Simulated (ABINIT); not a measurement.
**AlP (F-43m): least direct gap against volume**

The cell of AlP (F-43m) is scaled evenly and the response computed anew at each volume, on one mesh.

The structure is cubic, space group F-43m (No. 216). The conventional cell has a = 5.451 Å, b = 5.451 Å, c = 5.451 Å, α = 90.00°, β = 90.00°, γ = 90.00°. P on site c is surrounded by 4 Al at 2.36 Å. Al on site a is surrounded by 4 P at 2.36 Å.

Method: ABINIT 10.8.3, LDA, independent particles, k-mesh 10×10×10, Lorentzian half width 0.04 eV.

Launch of the response step: `optic optic.abi`. The series took 2.8 min in all, its band step included, on 4 threads of Intel(R) Xeon(R) Processor @ 2.70GHz (shared host).

| V/V₀ | V (Å³, primitive cell) | least direct gap (eV) |
| --- | --- | --- |
| 0.94 | 38.06 | ? |
| 0.97 | 39.28 | 3.391 |
| 1.00 | 40.49 | 3.131 |
| 1.03 | 41.71 | 2.882 |
| 1.06 | 42.92 | 2.644 |

For small changes the quantity should be close to linear in ln V.

Working, on the rows shown:

| x = ln(V/V₀) | y = least direct gap |
| --- | --- |
| -0.0304592 | 3.391 |
| 0 | 3.131 |
| 0.0295588 | 2.882 |
| 0.0582689 | 2.644 |

Means: x̄ = 0.014342, ȳ = 3.012. Σ(x − x̄)(y − ȳ) = -0.03683, Σ(x − x̄)² = 0.004374. Slope = -0.03683 / 0.004374 = -8.42; intercept = ȳ − slope · x̄ = 3.1328. The line misses the rows shown by at most 0.0019 eV.

Task: Predict the last column of the withheld row from the fit.

Result: At x = -0.061875 the line gives y = 3.6538 eV. The run gave 3.580 eV, so the extrapolation is off by 0.074 eV, 8 % of the range in the table. Beyond its data the fit drifts from the curve.

Between the rows on either side of x = 0 the slope is (2.882 − 3.391) / (0.029559 − (-0.030459)) = -8.481. That is a volume deformation potential of -8.5 eV: the least direct gap on this mesh widens by 85 meV for each per cent of compression. The slopes between neighbouring rows jump (-6, -8.5, -8.4, -8.3), which marks a change of the band edge or numerical noise, so this slope is rough. The cell comes from an older database entry, whose edges can be off by a per cent or so. LDA gaps are as a rule too small.
